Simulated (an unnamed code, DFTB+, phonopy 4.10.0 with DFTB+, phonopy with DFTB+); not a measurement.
# NbH2 (Fm-3m): a ladder of cost for phonons, part 2 of 3

Aim: how near do cheap force models come to DFT for the phonons of NbH2 (Fm-3m)?

unnamed code; DFT LDA, scalar-relativistic, plane waves, PAW (first level; the others are named where they enter).

So far. Step 4 (Relaxation): Little changed from the start: no atom moved by 0.005 Å and no cell edge by 0.1 %. Step 5 (Tight relaxation): The pressure is down to 9.6e-5 GPa, small enough for phonons. The relaxed cell has a = 4.495 Å (conventional setting).

### Step 6. Linear response in the unnamed code

Linear response needs no supercell and no finite shift, so it serves as the reference.

The input, input.yaml:

```yaml
crystal:
  lattice:
    - [-2.2475952301, 0.0, 2.2475952301]
    - [0.0, 2.2475952301, 2.2475952301]
    - [-2.2475952301, 2.2475952301, 0.0]
  atoms:
    - { symbol: Nb, position: [0.0, 0.0, 0.0] }
    - { symbol: H, position: [0.75, 0.75, 0.75] }
    - { symbol: H, position: [0.25, 0.25, 0.25] }
kpoints:
  mp_grid: { grid: [18, 18, 18] }
hamiltonian:
  xc: lda
scf:
  occupations: { method: methfessel_paxton, width: 0.15 }
output:
  eigenvalues: true
phonons:
  method: dfpt
  qmesh: [3, 3, 3]
  temperatures: { t_max: 1000, t_step: 50 }
  qpath:
    path:
      - [[0.0, 0.0, 0.0], [0.0, 0.5, 0.5], [0.0, 0.625, 0.375]]
      - [[-0.375, 0.375, 0.0], [0.0, 0.0, 0.0], [0.0, 0.5, 0.0], [-0.25, 0.5, 0.25], [0.0, 0.5, 0.5]]
    npoints: 12
```

Command:

```bash
$ dft run input.yaml --threads 2 --pin off --max-ram 5120MiB --backend cpu --events-out ev --progress --plain --runs-dir out
```

Numbers of over 12 decimals in the logs are rounded to 6 here.

What it wrote:

```text
[...]
Crystal: 3 atoms, lattice volume = 22.708 Å³
Basis set: ecut = 420 eV, 459 PW (Γ), exchange–correlation on 48×48×48 points (8 copies of the dense FFT grid, shifted against one another)
Bands: 12, of which v1, the nominal top of the filled ones, is band 8 counted from 1 (7 counted from 0)
Symmetry: 48 space group operations
k-points: 195 of 5832
[...]
SCF iter   1: F=—  HF=-4474.876869 eV  |F-HF|=—  |Δ(HF+E_count)|=         —  Δρ=1.12e-2  dr2=1.79e-2  ethr=1.77e-3  ⟨swp⟩=5.0  Hψ=12567  notcnv=0
[...]
SCF iter   7: F=-4474.870464 eV  HF=-4474.870464 eV  |F-HF|=0.00e0  |Δ(HF+E_count)|=  1.49e-10  S|Δr|=    0.00e0  Δρ=1.79e-7  dr2=1.25e-12  ethr=1.00e-12  ⟨swp⟩=6.2  Hψ=9887  notcnv=0
SCF 1 converged in 7 iterations: F = -4474.870464 eV  dr2 = 1.25e-12
[...]
phonons: the bands overlap, so this run is a metal and interpolates without the dipole-dipole term. If the crystal is really an insulator or semiconductor, its LO-TO splitting is missing
NSCF: frozen V_eff on 195 k-points
[...]
DFPT response loops at q = (0, 0, 0) (fractional): preconditioner auto → Kerker (q_TF=auto, 2.546 Å⁻¹) (partly filled bands, converged f_vac=0.000); β = 1.00, the filter's whole step (`scf.mixing.beta` (0.50) is not read by the response loops under this deck's `scf.mixing.preconditioner`; to damp them name `kerker` or `kerker_dos`, under which they read `scf.mixing.beta`, and type it under 1.00, their step now; both keys bind the ground state too); Broyden in place of MSR1
[...]
SCF converged after 7 iterations
[...]
Free energy (F): -4474.870464 eV
[...]
Internal energy: -4474.870663 eV  (E = F + TS)
E sigma→0 (E₀):  -4474.870514 eV
Entropy (-TS):   0.000199 eV (0.066 meV/atom)
Fermi energy:    15.692734 eV
[...]
--- Band table (eV; the first three rows and the last of 195) ---
  k-point 0: bands = [... 4 lower, 4.8228, 14.2535, 14.2535, 14.2535, 14.6291, 17.0314, 17.0314, 28.3781]
  k-point 1: bands = [... 4 lower, 4.9132, 13.2834, 14.2999, 14.2999, 15.7101, 16.9904, 16.9904, 27.3665]
  k-point 2: bands = [... 4 lower, 5.1739, 12.2851, 14.4251, 14.4251, 16.8938, 16.8938, 17.0304, 26.1969]
  k-point 194: bands = [... 4 lower, 8.9554, 9.4356, 12.3183, 16.1238, 18.7652, 20.5229, 21.2241, 22.5054]
--- Phonons (Γ-DFPT): 2 representative perturbations + reference (Σ response iterations 6) ---
  ASR residual: 4.373e-5 → 0.000e0 eV/Å²; symmetrization residual: 7.495e-8 eV/Å²
  ASR residual per site (eV/Å²): 4.37e-5 4.13e-5 4.13e-5
  Γ frequencies (cm⁻¹): 0.00 0.00 0.00 1133.67 1133.67 1133.67 1314.35 1314.35 1314.35
--- Phonons (arbitrary-q DFPT): 4 irreducible q on the 3×3×3 mesh ---
  q = [0.0000, 0.0000, 0.0000] (star 1, of the zone-centre solve; hermiticity 1.61e-8, symmetrization 3.05e-14): -0.00 -0.00 0.00 1133.67 1133.67 1133.67 1314.35 1314.35 1314.35
  q = [0.0000, 0.0000, 0.3333] (star 8, 2 solved perturbations on 3078 of 5832 k-point pairs; hermiticity 8.55e-9, symmetrization 1.08e-12): 116.54 116.54 195.62 1176.74 1176.74 1277.92 1329.03 1339.03 1339.03
  q = [0.0000, 0.3333, 0.3333] (star 6, 4 solved perturbations in 5058 linear systems a pass and spin channel, the states on 1629 of 5832 k-point pairs; hermiticity 2.54e-8, symmetrization 4.33e-12): 144.37 144.37 200.87 1212.52 1212.52 1233.50 1353.82 1353.82 1363.98
[...]
sum rule: each row above includes the acoustic sum rule's correction from the zone centre's row sums; it moved no ω² by more than (3.34 cm⁻¹)²
  mesh force constants: q→R imaginary residual 1.76e-16; ASR residual 4.373e-5 → 0.000e0 eV/Å²; symmetrization residual 8.882e-15 eV/Å²
  interpolated dispersion: 74 rows × 9 modes
  density of states and harmonic sums: on the 24×24×24 q-mesh, interpolated from the force constants of a 3×3×3 supercell (no non-analytic term)
  largest difference from the sums on the solved wave vectors: F 2.81e-2 eV, S 3.77e-5 and C_V 1.00e-5 eV/K
  zero-point energy: 0.508435 eV/cell   skipped modes (ω ≤ 0): 3   left out of the sums: 2.41e-5 of the cell's modes: C_V's classical limit lies that fraction below 3 k_B per atom; for a crystal, a wire or a layer, F and S can be off by more, and a phonons.interpolated_qmesh denser along its periods is the remedy for the sampling
```

Wall time 2.9 min (2 threads of Intel Xeon Platinum 8488C (Sapphire Rapids), shared host); peak memory 2.1 GiB.

Numbers from this step:

```yaml
sum_rule_residual_before_enforcement: 4.37e-5 eV/Å²
lowest_frequency_on_the_path: 0 cm⁻¹
share_of_modes_beyond_3i_cm_minus1_on_the_dense_interpolated_mesh: 0
mean_frequency: 911.3 cm⁻¹
debye_temperature_second_moment: 1961 K
logarithmic_mean_frequency: 634.8 cm⁻¹
highest_optical_zone_centre_mode_no_lo_to_term: 1314 cm⁻¹
lowest_optical_zone_centre_mode: 1134 cm⁻¹
lowest_mode_on_the_q_mesh_acoustic_ones_at_the_zone_centre_apart: 116.5 cm⁻¹
zero_point_energy_per_atom: 169.5 meV
heat_capacity_at_300_k: 9.245 J/(mol atoms K)
vibrational_entropy_at_300_k: 11.26 J/(mol atoms K)
```

Frequencies (cm⁻¹) at each irreducible wavevector; negative means imaginary. Frequencies by wavevector:

| q (fractions) | star | mode 1 | mode 2 | mode 3 | mode 4 | mode 5 | mode 6 | mode 7 | mode 8 | mode 9 |
| --- | --- | --- | --- | --- | --- | --- | --- | --- | --- | --- |
| 0 0 0 | 1 | 0 | 0 | 0 | 1134 | 1134 | 1134 | 1314 | 1314 | 1314 |
| 0 0 0.3333 | 8 | 116.5 | 116.5 | 195.6 | 1177 | 1177 | 1278 | 1329 | 1339 | 1339 |
| 0 0.3333 0.3333 | 6 | 144.4 | 144.4 | 200.9 | 1213 | 1213 | 1234 | 1354 | 1354 | 1364 |
| 0 0.3333 -0.3333 | 12 | 159.6 | 194.4 | 203.9 | 1228 | 1249 | 1271 | 1306 | 1330 | 1405 |

No LO-TO term; unit eigenvectors of the mass-weighted matrix. The modes at Γ (shares of kinetic energy by element, %):

```
mode  frequency (cm⁻¹)  symmetry  Nb %  H %
   1               0.0       T1u    98    2
   2               0.0       T1u    98    2
   3               0.0       T1u    98    2
   4            1133.7       T1u     2   98
   5            1133.7       T1u     2   98
   6            1133.7       T1u     2   98
   7            1314.4       T2g     0  100
   8            1314.4       T2g     0  100
   9            1314.4       T2g     0  100
```

Displacements in mode 6 (1133.7 cm⁻¹), the largest set to 1:
```
Nb1  0.00 -0.02  0.00
H2   0.18  1.00 -0.04
H3   0.18  1.00 -0.04
```

Displacements in mode 9 (1314.4 cm⁻¹), the largest set to 1:
```
Nb1  0.00  0.00  0.00
H2  -0.31 -1.00 -0.16
H3   0.31  1.00  0.16
```

The lowest mode on the 3×3×3 mesh, acoustic ones at Γ apart, lies at 117 cm⁻¹.

### Step 7. Displaced cells, DFTB+ GFN1-xTB

Moving one atom of a 3×3×3 supercell by 0.02 Å and reading all forces gives a row of force constants; symmetry keeps the number of cells small. Extended tight binding keeps a minimal basis and fitted matrix elements, to save cost against DFT; its parameters were fitted to molecules.

This step: GFN1-xTB tight binding, periodic (DFTB+ 25.1).

The input, forces.py:

```python
import os
import numpy as np
from ase.io import read, write
from ase.units import Rydberg
from ase.calculators.dftb import Dftb
from glob import glob

def calculator(label):
    return Dftb(label=label, directory=label, kpts={'size': (6, 6, 6), 'gamma': True}, Hamiltonian_='xTB', Hamiltonian_Method='GFN1-xTB', Hamiltonian_SCCTolerance=1e-8, Hamiltonian_MaxSCCIterations=200, Hamiltonian_Filling='Fermi { Temperature [K] = 1160 }', Hamiltonian_Mixer='Broyden { MixingParameter = 0.1 }')

forces = []
for name in sorted(glob('POSCAR-*')):
    atoms = read(name, format='vasp')
    atoms.calc = calculator(name.replace('POSCAR', 'disp'))
    forces.append(atoms.get_forces())
    print(name, 'energy', round(atoms.get_potential_energy(), 6), 'eV  largest force', round(float(abs(forces[-1]).max()), 5), 'eV/A', flush=True)
np.save('forces.npy', np.array(forces))
```

The input, POSCAR:

```
Nb H 
 1.0000000000000000
    -2.2475952301368687    0.0000000000000000    2.2475952301368687
     0.0000000000000000    2.2475952301368687    2.2475952301368687
    -2.2475952301368687    2.2475952301368687    0.0000000000000000
 Nb  H  
   1   2
Direct
 -0.0000000000000000  0.0000000000000000 -0.0000000000000000
  0.7500000000000000  0.7500000000000000  0.7500000000000000
  0.2500000000000000  0.2500000000000000  0.2500000000000000
```

The input, displace.py:

```python
import phonopy
from phonopy.interface.calculator import read_crystal_structure, write_supercells_with_displacements
cell, info = read_crystal_structure('POSCAR', interface_mode='vasp')
ph = phonopy.Phonopy(cell, supercell_matrix=[3, 3, 3], primitive_matrix='P')
ph.generate_displacements(distance=0.02)
write_supercells_with_displacements('vasp', ph.supercell, ph.supercells_with_displacements)
ph.save('phonopy_disp.yaml')
print(len(ph.supercells_with_displacements), 'displaced supercells of', len(ph.supercell), 'atoms')
```

Command:

```bash
$ python displace.py
$ OMP_NUM_THREADS=2 python forces.py
```

What it wrote:

```text
POSCAR-001 energy -2251.966261 eV  largest force 0.05422 eV/A
POSCAR-002 energy -2251.966574 eV  largest force 0.02994 eV/A
```

The largest force components lie between 0.030 and 0.054 eV/Å.

### Step 8. Force constants by phonopy, DFTB+ GFN1-xTB

Forces over shifts give the constants, symmetry fills in the rest, and the drift of the forces is removed so that the acoustic modes vanish at Γ. Only wavevectors that fit the supercell are exact.

The input, phonons.py:

```python
import numpy as np
import phonopy

ph = phonopy.load('phonopy_disp.yaml', produce_fc=False, is_nac=False)
f = np.load('forces.npy')
ph.forces = f - f.mean(axis=1, keepdims=True)
ph.produce_force_constants()
ph.symmetrize_force_constants()
ph.run_mesh([3, 3, 3], is_gamma_center=True)
m = ph.get_mesh_dict()
for q, w, x in zip(m['qpoints'], m['weights'], m['frequencies']):
    print('q', np.round(q, 4), 'weight', w, 'THz', np.round(x, 3))
ph.run_mesh([15, 15, 15], is_gamma_center=True)
ph.run_thermal_properties(temperatures=[100, 300], cutoff_frequency=0.05)
for t, F, S, C in zip(*ph.thermal_properties.thermal_properties):
    print(f'T {t:.0f} K  F {F:.3f} kJ/mol  S {S:.3f} J/K/mol  Cv {C:.3f} J/K/mol')
```

Command:

```bash
$ python phonons.py
```

What it wrote:

```text
<dir> DeprecationWarning: get_mesh_dict() is deprecated. Use the mesh property to access the Mesh result object; its qpoints, weights, frequencies, eigenvectors, and group_velocities attributes replace the dict keys.
  m = ph.get_mesh_dict()
q [0. 0. 0.] weight 1 THz [-0.    -0.     0.    16.169 16.169 16.169 23.206 23.206 23.206]
q [0.3333 0.     0.    ] weight 8 THz [ 2.581  2.581  2.933 19.439 19.439 19.687 23.62  23.62  25.16 ]
q [0.3333 0.3333 0.    ] weight 6 THz [ 2.328  2.328  3.736 17.181 17.181 20.249 24.752 28.249 28.249]
q [-0.3333  0.3333  0.    ] weight 12 THz [ 2.96   3.217  3.384 16.973 20.04  20.943 25.614 26.044 27.285]
T 100 K  F 27.703 kJ/mol  S 19.673 J/K/mol  Cv 21.544 J/K/mol
T 300 K  F 20.294 kJ/mol  S 52.595 J/K/mol  Cv 43.841 J/K/mol
```

Numbers from this step:

* mean frequency: 529.3 cm⁻¹
* Debye temperature (second moment): 1152 K
* logarithmic mean frequency: 369.1 cm⁻¹
* highest optical zone-centre mode (no LO-TO term): 774.1 cm⁻¹
* lowest optical zone-centre mode: 539.4 cm⁻¹
* lowest mode on the q mesh (acoustic ones at the zone centre apart): 77.66 cm⁻¹
* zero-point energy per atom: 98.44 meV
* heat capacity at 300 K: 14.62 J/(mol atoms K)
* vibrational entropy at 300 K: 17.57 J/(mol atoms K)

No LO-TO term; unit eigenvectors of the mass-weighted matrix. The modes at Γ (shares of kinetic energy by element, %):

```csv
mode,frequency (cm⁻¹),symmetry,Nb %,H %
1,0.0,T1u,98,2
2,0.0,T1u,98,2
3,0.0,T1u,98,2
4,539.3,T1u,2,98
5,539.3,T1u,2,98
6,539.3,T1u,2,98
7,774.1,T2g,0,100
8,774.1,T2g,0,100
9,774.1,T2g,0,100
```

Displacements in mode 4 (539.3 cm⁻¹), the largest set to 1:
```
Nb1  0.00 -0.02  0.00
H2   0.09  1.00  0.06
H3   0.09  1.00  0.06
```

Displacements in mode 7 (774.1 cm⁻¹), the largest set to 1:
```
Nb1  0.00  0.00  0.00
H2  -0.10 -1.00 -0.08
H3   0.10  1.00  0.08
```

Frequencies (cm⁻¹) at each irreducible wavevector; negative means imaginary. Frequencies by wavevector:

| q (fractions) | star | mode 1 | mode 2 | mode 3 | mode 4 | mode 5 | mode 6 | mode 7 | mode 8 | mode 9 |
| --- | --- | --- | --- | --- | --- | --- | --- | --- | --- | --- |
| 0 0 0 | 1 | 0 | 0 | 0 | 539.4 | 539.4 | 539.4 | 774.1 | 774.1 | 774.1 |
| 0.3333 0 0 | 8 | 86.09 | 86.09 | 97.84 | 648.4 | 648.4 | 656.7 | 787.9 | 787.9 | 839.2 |
| 0.3333 0.3333 0 | 6 | 77.66 | 77.66 | 124.6 | 573.1 | 573.1 | 675.5 | 825.6 | 942.3 | 942.3 |
| -0.3333 0.3333 0 | 12 | 98.74 | 107.3 | 112.9 | 566.1 | 668.5 | 698.6 | 854.4 | 868.7 | 910.1 |

Phonopy, no LO-TO term. Phonon branches along the path, in cm⁻¹:

```csv
point,branch 1,branch 2,branch 3,branch 4,branch 5,branch 6,branch 7,branch 8,branch 9
Γ,0,0,0,539,539,539,774,774,774
halfway,61,61,107,568,568,704,745,892,892
X,94,94,137,570,570,652,896,989,989
halfway,94,96,134,574,588,652,896,968,970
U,97,102,123,573,632,671,889,917,921
jump to K,97,102,123,573,632,671,889,917,921
halfway,65,85,97,558,674,693,764,789,878
Γ,0,0,0,539,539,539,774,774,774
halfway,69,69,80,608,608,625,795,795,826
L,101,101,114,683,718,718,745,745,843
halfway,98,106,113,581,668,748,786,866,880
W,95,114,114,540,645,782,782,904,950
halfway,94,99,130,555,633,649,898,929,972
X,94,94,137,570,570,652,896,989,989
```

The phonon branches as a text plot (rows in cm⁻¹):

```
    968 |         *******                                 *******
    927 |       **       ****                          ***   **
    886 |      *   ********* ****                     ***********
    845 |    **  **       ***    **         **********      *
    803 |  **   *            *  *****   *******     *****  *
    762 |****  *              ***********      ****** ******
    721 |    ***            ****                 *****      *
    680 |     * ***      ****   *              **** ***
    639 |    *     *********     **         ***    **  **********
    597 |   *          **         **      ***        **       **
    556 |**********************************            **********
    515 |
    474 |
    433 |
    391 |
    350 |
    309 |
    268 |
    227 |
    185 |
    144 |        *********                                   ****
    103 |     *** ****************           ********************
     62 |  *******             *****     *****
     21 |****                      *******
         Γ           X  U|K            Γ         L        W     X
```

The phonon density of states has structure finer than the step of the table below, so its rows give means over 50 cm⁻¹, whole bins alone (the curve runs from -10 to 1028 cm⁻¹). Peaks (cm⁻¹: height): H 564.2: 0.0265, 655.6: 0.0188, 890.5: 0.0197; Nb 94.4: 0.0690.

Phonopy on the run's constants, 21x21x21 mesh, Gaussian sigma 7.4 cm-1. Phonon density of states against wavenumber; means over each step; values in 1/cm⁻¹/cell:

```
wavenumber (cm⁻¹)        H       Nb
               50   1.1e-4  0.00834
              100   1.5e-4   0.0471
              150   3.8e-6  0.00399
              200        0        0
              250        0        0
              300        0        0
              350        0        0
              400        0        0
              450        0        0
              500   7.8e-6        0
              550   0.0133   1.0e-4
              600   0.0127   8.4e-5
              650   0.0145   3.3e-5
              700   0.0150   2.0e-5
              750   0.0109   1.0e-5
              800   0.0134   1.0e-5
              850   0.0163   5.9e-6
              900   0.0160        0
              950  0.00693        0
             1000   6.8e-4        0
```

Harmonic thermodynamic functions per atom, summed over the density of states scaled to three modes an atom; melting is ignored. Thermodynamic functions:

```csv
T (K),F_vib (meV/atom),S (J/mol-atom/K),C_V (J/mol-atom/K)
0,98.44,0,0
50,98.06,2.423,4.607
100,95.67,6.598,7.178
200,85.62,12.51,10.54
300,70,17.57,14.62
400,49.33,22.23,17.69
500,24.09,26.41,19.72
600,-5.24,30.13,21.06
700,-38.22,33.45,21.97
800,-74.46,36.42,22.6
900,-113.6,39.11,23.05
1000,-155.4,41.56,23.39
```

The highest mode goes from 1428 cm⁻¹ in the first level to 989 cm⁻¹ in the same cell, which was relaxed with LDA and not with GFN1-xTB.

### Step 9. The two compared: unnamed-code LDA and DFTB+ GFN1-xTB

Modes are matched by rank at each shared wavevector, so modes of unlike symmetry can be paired where their order differs.

Worked out from the results:

| Item | Value |
| --- | --- |
| root-mean-square difference | 470.1 cm⁻¹ |
| largest difference | 661.6 cm⁻¹ |
| root-mean-square difference on the path | 448.7 cm⁻¹ |
| largest difference on the path | 714.9 cm⁻¹ |

The 12 of 33 modes that differ most. Frequencies side by side:

```
q (reciprocal lattice)  mode  unnamed LDA (cm⁻¹)  DFTB+ GFN1-xTB (cm⁻¹)
                 0 0 0     4               1134                  539.4
                 0 0 0     5               1134                  539.4
                 0 0 0     6               1134                  539.4
            0 0 0.3333     6               1278                  656.7
            0 0 0.3333     7               1329                  787.9
            0 0 0.3333     8               1339                  787.9
       0 0.3333 0.3333     4               1213                  573.1
       0 0.3333 0.3333     5               1213                  573.1
       0 0.3333 0.3333     6               1234                  675.5
      0 0.3333 -0.3333     4               1228                  566.1
      0 0.3333 -0.3333     5               1249                  668.5
      0 0.3333 -0.3333     6               1271                  698.6
```

(Continued in part 3 of 3.)

[Host names and launcher messages were left out of these logs when they were recorded.]

[Logs are printed without paths, hosts, clocks, repeated set-up lines and the standing remarks that a program may print on its own settings, such as how far it seeks lower states.]

[Hosts, paths, dates, database ids (printed as entryN), source tags and the programs' standing remarks are cut or masked in the printed files.]
